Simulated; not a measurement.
**Optical spectrum of SrSn2N2 (model structure), level by level**

Aim: to see which settings the spectrum of SrSn2N2 (model structure) depends on, and what each costs. The structure is a model built here, which may or may not match a known phase. The cell given below was relaxed beforehand with the program.

Main program and level: unnamed code; DFT, PBE, plane-wave PAW, default files, scalar-relativistic, independent-particle optical response without local fields.

## (1) Starting point

The cell holds 5 atoms: 2 Sn, 1 Sr and 2 N. Its edges and angles: a = 3.472 Å, b = 3.472 Å, c = 35.182 Å, α = 90.0°, β = 90.0°, γ = 120.0°. All Pb replaced by Sn in a single layer of SrPb2N2. Vacuum lies along c.

As a file:

```cif
data_structure
_symmetry_space_group_name_H-M 'P 1'
_symmetry_Int_Tables_number 1
_cell_length_a 3.4720
_cell_length_b 3.4720
_cell_length_c 35.1821
_cell_angle_alpha 90.000
_cell_angle_beta 90.000
_cell_angle_gamma 120.000
_cell_volume 367.30
loop_
_atom_site_label
_atom_site_type_symbol
_atom_site_fract_x
_atom_site_fract_y
_atom_site_fract_z
_atom_site_occupancy
Sn1 Sn 0.00000 0.00000 0.22697 1
Sn2 Sn 0.33333 0.66667 0.39288 1
Sr3 Sr 0.66667 0.33333 0.30992 1
N4 N 0.00000 0.00000 0.35779 1
N5 N 0.33333 0.66667 0.26205 1
```

## (2) Spectrum

The spectrum is a sum over vertical transitions between filled and empty bands at the fixed density, so many empty bands are needed.

Input file input.yaml:

```yaml
crystal:
  lattice:
    - [3.4720378705, 5.7e-09, 0.0]
    - [-1.7360189402, 3.0068729959, 0.0]
    - [0.0, 0.0, 35.1820569566]
  atoms:
    - { symbol: Sn, position: [0.0, 0.0, 0.2269654796] }
    - { symbol: Sn, position: [0.3333333333, 0.6666666667, 0.3928777685] }
    - { symbol: Sr, position: [0.6666666667, 0.3333333333, 0.3099216241] }
    - { symbol: "N", position: [0.0, 0.0, 0.357791] }
    - { symbol: "N", position: [0.3333333333, 0.6666666667, 0.2620522481] }
  periodic: [true, true, false]
kpoints:
  mp_grid: { grid: [9, 9, 1] }
scf:
  occupations: { method: fixed }
hamiltonian:
  xc: pbe
  pseudopotentials: { kind: paw }
output:
  optics:
    e_range: [0, 15]
    de: 0.05
    sigma: 0.15
    nscf_kmesh: { grid: [12, 12, 1] }
    bands: { spectra_wanted_up_to: 15 }
```

On the command line:

```
dft run input.yaml --threads 4 --pin off --max-ram 8192MiB --backend cpu --events-out ev --progress --plain --runs-dir out
```

Numbers of over 12 decimals in the logs are rounded to 6 here.

The program printed:

```text
[...]
Crystal: 5 atoms, lattice volume = 367.300 Å³
Basis set: ecut = 420 eV, 7143 PW (Γ)
Bands: 29, of which v1, the nominal top of the filled ones, is band 24 counted from 1 (23 counted from 0)
[...]
Space group: P-3m1 (ITA 164), of the structure as read, at distance tolerance 7.2e-5 Å
k-points: 12 of 81
[...]
preconditioner: auto → Resta (q_TF=auto, 1.944 Å⁻¹)  ε∞=1.6  [insulator: Δε(μ)=1.898 eV  Ē_g=16.788 eV  n_scr=20 (ndim 8)  ℏωp=13.1 eV  f_vac=0.710  ε∞_Penn≈1.6  vacuum switching on, ρ_ref=2.0e-2 e/Å³]
[...]
SCF 1 converged in 10 iterations: F = -16361.516709 eV  dr2 = 6.90e-12
[...]
SCF converged after 10 iterations
Free energy (F): -16361.516709 eV
[...]
Fermi energy:    -5.489504 eV
[...]
(head of the table of spectra)
# eps_inf(xx yy zz) = 3.629682 3.629682 2.594303
# eps_inf_bands = all
# eps_inf_summed_bands(xx yy zz) = 3.598218 3.598218 2.562664
# eps_inf_completed(xx yy zz) = 3.629682 3.629682 2.594303
# k_sum = mesh_cells
# eps2_relative_error = 0.0014
# eps_inf_relative_error = 0.0040
# f_sum_n_eff(xx yy zz) = 28.361353 28.361353 28.294835 of n_electrons = 48.000000
# f_sum_n_eff_momentum_only(xx yy zz) = 25.609922 25.609922 25.526075
# n_bands = 96
# n_bands_set_by = photon_energy
# valid_up_to_ev = 22.564943
# evaluated_top_ev = 58.800000
# all_electron_strengths = true
# band_completion = completed
# lanczos_steps = 6
# wanted_up_to_ev = 15.000000
# change_inside_cells = 0.0003 (estimated)
```

Elapsed: 29 s, on 4 threads of Intel Xeon 6975P-C (Granite Rapids), shared host; peak memory 1.5 GiB.

Read-outs, printed or worked out from the files:

```
static polarisability along x                         : 7.362 Å
onset (0.5 % absorbance, or the direct gap if higher) : 1.783 eV
strongest absorbance peak                             : 4.164 eV
peak absorbance                                       : 26.73 %
least direct gap on the mesh                          : 1.783 eV
bands summed                                          : 96
spectra valid up to                                   : 22.56 eV
program's estimate of the k-sum error in Im epsilon   : 0.14 %
electrons in the f-sum                                : 28.36
```

The absorbance of the free sheet, E ∥ x or y has structure finer than the step of the table below, so its rows give means over 0.5 eV, whole bins alone (the curve runs from 0 to 15 eV). Peaks (eV: height): 2.80: 24.5, 4.15: 26.7, 4.95: 23.2, 7.05: 17.5.

Absorbance of the free sheet, E ∥ x or y against photon energy; means over each step:

photon energy (eV), absorbance of the free sheet, E ∥ x or y (%) and a bar:
```
      1.0        0.0 
      1.5        0.1 
      2.0        2.3 ###
      2.5       10.6 ##############
      3.0       18.3 #########################
      3.5       15.3 #####################
      4.0       22.3 ##############################
      4.5       21.4 #############################
      5.0       21.8 #############################
      5.5       14.8 ####################
      6.0       12.8 #################
      6.5       16.2 ######################
      7.0       16.3 ######################
      7.5       11.5 ################
      8.0        8.8 ############
      8.5        9.9 #############
      9.0        9.0 ############
      9.5        8.1 ###########
     10.0        5.2 #######
     10.5        4.8 ######
     11.0        5.1 #######
     11.5        5.0 #######
     12.0        5.3 #######
     12.5        4.5 ######
     13.0        3.8 #####
     13.5        4.0 #####
     14.0        4.4 ######
     14.5        5.0 #######
```

## (3) Spin-orbit coupling

Does spin-orbit coupling matter here? It needs spinor wave functions, so it costs several times more.

This step: DFT, PBE, plane-wave PAW, default files, with spin-orbit coupling, independent-particle optical response without local fields.

Edit input.yaml of step 2 so:

```diff
@@ -18,3 +18,6 @@
   xc: pbe
-  pseudopotentials: { kind: paw }
+  pseudopotentials: { kind: paw_fr }
+magnetization:
+  noncollinear: true
+  spin_orbit: true
 output:
```

The program printed:

```text
[...]
Crystal: 5 atoms, lattice volume = 367.300 Å³
Basis set: ecut = 420 eV, 7143 PW (Γ)
Bands: 58, of which v1, the nominal top of the filled ones, is band 48 counted from 1 (47 counted from 0)
[...]
k-points: 12 of 81
[...]
SCF 1 converged in 14 iterations: F = -16366.398055 eV  dr2 = 3.22e-12
[...]
SCF converged after 14 iterations
Magnetization: |M| = 0.0000 μB,  M = (+0.0000, +0.0000, +0.0000) μB
[...]
Free energy (F): -16366.398055 eV
[...]
Fermi energy:    -5.499061 eV
[...]
(head of the table of spectra)
# eps_inf(xx yy zz) = 3.634460 3.634460 2.593168
# eps_inf_bands = all
# eps_inf_summed_bands(xx yy zz) = 3.602629 3.602629 2.561121
# eps_inf_completed(xx yy zz) = 3.634460 3.634460 2.593168
# k_sum = mesh_cells
# eps2_relative_error = 0.0014
# eps_inf_relative_error = 0.0040
# f_sum_n_eff(xx yy zz) = 28.228175 28.228175 28.171583 of n_electrons = 48.000000
# f_sum_n_eff_momentum_only(xx yy zz) = 25.554820 25.554820 25.474195
# n_bands = 190
# n_bands_set_by = photon_energy
# valid_up_to_ev = 22.350710
# evaluated_top_ev = 58.500000
# all_electron_strengths = true
# band_completion = completed
# lanczos_steps = 6
# wanted_up_to_ev = 15.000000
# change_inside_cells = 0.0003 (estimated)
```

Elapsed: 4.2 min, on 4 threads; peak memory 3.5 GiB.

This step gave:

| Property | Result |
| --- | --- |
| static polarisability along x | 7.376 Å |
| onset (0.5 % absorbance, or the direct gap if higher) | 1.775 eV |
| strongest absorbance peak | 4.161 eV |
| peak absorbance | 26.58 % |
| least direct gap on the mesh | 1.775 eV |
| bands summed | 190 |
| spectra valid up to | 22.35 eV |
| electrons in the f-sum | 28.23 |

The absorbance of the free sheet has structure finer than the step of the table below, so its rows give means over 0.5 eV, whole bins alone (the curve runs from 0 to 15 eV). Peaks (eV: height): base run 2.80: 24.5, 4.15: 26.7, 4.95: 23.2, 7.05: 17.5; spin-orbit coupling 2.80: 23.9, 4.15: 26.6, 7.05: 17.8.

The runs together. Absorbance of the free sheet against photon energy; means over each step:

```
photon energy (eV)  base run (%)  spin-orbit coupling (%)
               1.0             0                        0
               1.5         0.135                    0.149
               2.0          2.34                     2.41
               2.5          10.6                     11.0
               3.0          18.3                     18.1
               3.5          15.3                     15.3
               4.0          22.3                     22.3
               4.5          21.4                     21.4
               5.0          21.8                     21.7
               5.5          14.8                     14.9
               6.0          12.8                     12.8
               6.5          16.2                     16.2
               7.0          16.3                     16.3
               7.5          11.5                     11.2
               8.0          8.75                     9.12
               8.5          9.87                     9.38
               9.0          8.98                     9.32
               9.5          8.14                     8.16
              10.0          5.23                     5.24
              10.5          4.82                     4.80
              11.0          5.10                     5.11
              11.5          4.99                     4.99
              12.0          5.29                     5.30
              12.5          4.50                     4.52
              13.0          3.85                     3.86
              13.5          3.96                     3.98
              14.0          4.41                     4.42
              14.5          5.00                     5.02
```

The static polarisability hardly moves (7.362 to 7.376 Å), the least direct gap stays at 1.78 eV, the onset stays at 1.78 eV and the strongest peak stays at 4.16 eV, at 8.6 times the base run's time.

## (4) Functional PBEsol

The cell stays as it is, so only the potential changes with the functional.

This step: DFT, PBEsol, plane-wave PAW, default files, scalar-relativistic, independent-particle optical response without local fields.

Edit input.yaml of step 3 so:

```diff
@@ -17,7 +17,4 @@
 hamiltonian:
-  xc: pbe
-  pseudopotentials: { kind: paw_fr }
-magnetization:
-  noncollinear: true
-  spin_orbit: true
+  xc: pbesol
+  pseudopotentials: { kind: paw }
 output:
```

The program printed:

```text
[...]
Crystal: 5 atoms, lattice volume = 367.300 Å³
Basis set: ecut = 420 eV, 7143 PW (Γ)
Bands: 29, of which v1, the nominal top of the filled ones, is band 24 counted from 1 (23 counted from 0)
[...]
k-points: 12 of 81
[...]
SCF 1 converged in 11 iterations: F = -16149.995039 eV  dr2 = 5.29e-12
[...]
SCF converged after 11 iterations
Free energy (F): -16149.995039 eV
[...]
Fermi energy:    -5.559061 eV
[...]
(head of the table of spectra)
# eps_inf(xx yy zz) = 3.689758 3.689758 2.616309
# eps_inf_bands = all
# eps_inf_summed_bands(xx yy zz) = 3.658422 3.658422 2.584790
# eps_inf_completed(xx yy zz) = 3.689758 3.689758 2.616309
# k_sum = mesh_cells
# eps2_relative_error = 0.0013
# eps_inf_relative_error = 0.0040
# f_sum_n_eff(xx yy zz) = 28.451534 28.451534 28.382760 of n_electrons = 48.000000
# f_sum_n_eff_momentum_only(xx yy zz) = 25.692025 25.692025 25.607883
# n_bands = 96
# n_bands_set_by = photon_energy
# valid_up_to_ev = 22.506007
# evaluated_top_ev = 58.650000
# all_electron_strengths = true
# band_completion = completed
# lanczos_steps = 6
# wanted_up_to_ev = 15.000000
# change_inside_cells = 0.0003 (estimated)
```

The job ended after 22 s (4 threads; peak memory 1.4 GiB).

Numbers from this step:

```
static polarisability along x                         : 7.531 Å
onset (0.5 % absorbance, or the direct gap if higher) : 1.745 eV
strongest absorbance peak                             : 4.130 eV
peak absorbance                                       : 27.21 %
least direct gap on the mesh                          : 1.745 eV
bands summed                                          : 96
spectra valid up to                                   : 22.51 eV
program's estimate of the k-sum error in Im epsilon   : 0.13 %
electrons in the f-sum                                : 28.45
```

The absorbance of the free sheet has structure finer than the step of the table below, so its rows give means over 0.5 eV, whole bins alone (the curve runs from 0 to 15 eV). Peaks (eV: height): base run 2.80: 24.5, 4.15: 26.7, 4.95: 23.2, 7.05: 17.5; functional PBEsol 2.80: 24.6, 4.15: 27.2, 4.95: 23.3, 6.45: 17.6.

The runs together. The absorbance of the free sheet by photon energy; means over each step:

```
photon energy (eV)  base run (%)  functional PBEsol (%)
               1.0             0                      0
               1.5         0.135                  0.206
               2.0          2.34                   2.45
               2.5          10.6                   11.5
               3.0          18.3                   18.3
               3.5          15.3                   15.7
               4.0          22.3                   23.1
               4.5          21.4                   21.1
               5.0          21.8                   21.8
               5.5          14.8                   14.6
               6.0          12.8                   13.0
               6.5          16.2                   16.5
               7.0          16.3                   16.2
               7.5          11.5                   11.3
               8.0          8.75                   8.49
               8.5          9.87                   9.93
               9.0          8.98                   8.93
               9.5          8.14                   8.09
              10.0          5.23                   5.36
              10.5          4.82                   4.83
              11.0          5.10                   5.08
              11.5          4.99                   4.97
              12.0          5.29                   5.16
              12.5          4.50                   4.37
              13.0          3.85                   3.88
              13.5          3.96                   4.03
              14.0          4.41                   4.36
              14.5          5.00                   5.10
```

The static polarisability goes from 7.36 to 7.53 Å, the least direct gap goes from 1.78 to 1.74 eV, the onset goes from 1.78 to 1.74 eV and the strongest peak goes from 4.16 to 4.13 eV, in 77 % of the base run's time.

(Continued in part 2 of 2.)

[Logs are printed without paths, hosts, clocks, repeated set-up lines and the standing remarks that a program may print on its own settings, such as how far it seeks lower states.]

[Hosts, paths, dates, database ids (printed as entryN), source tags and the programs' standing remarks are cut or masked in the printed files.]
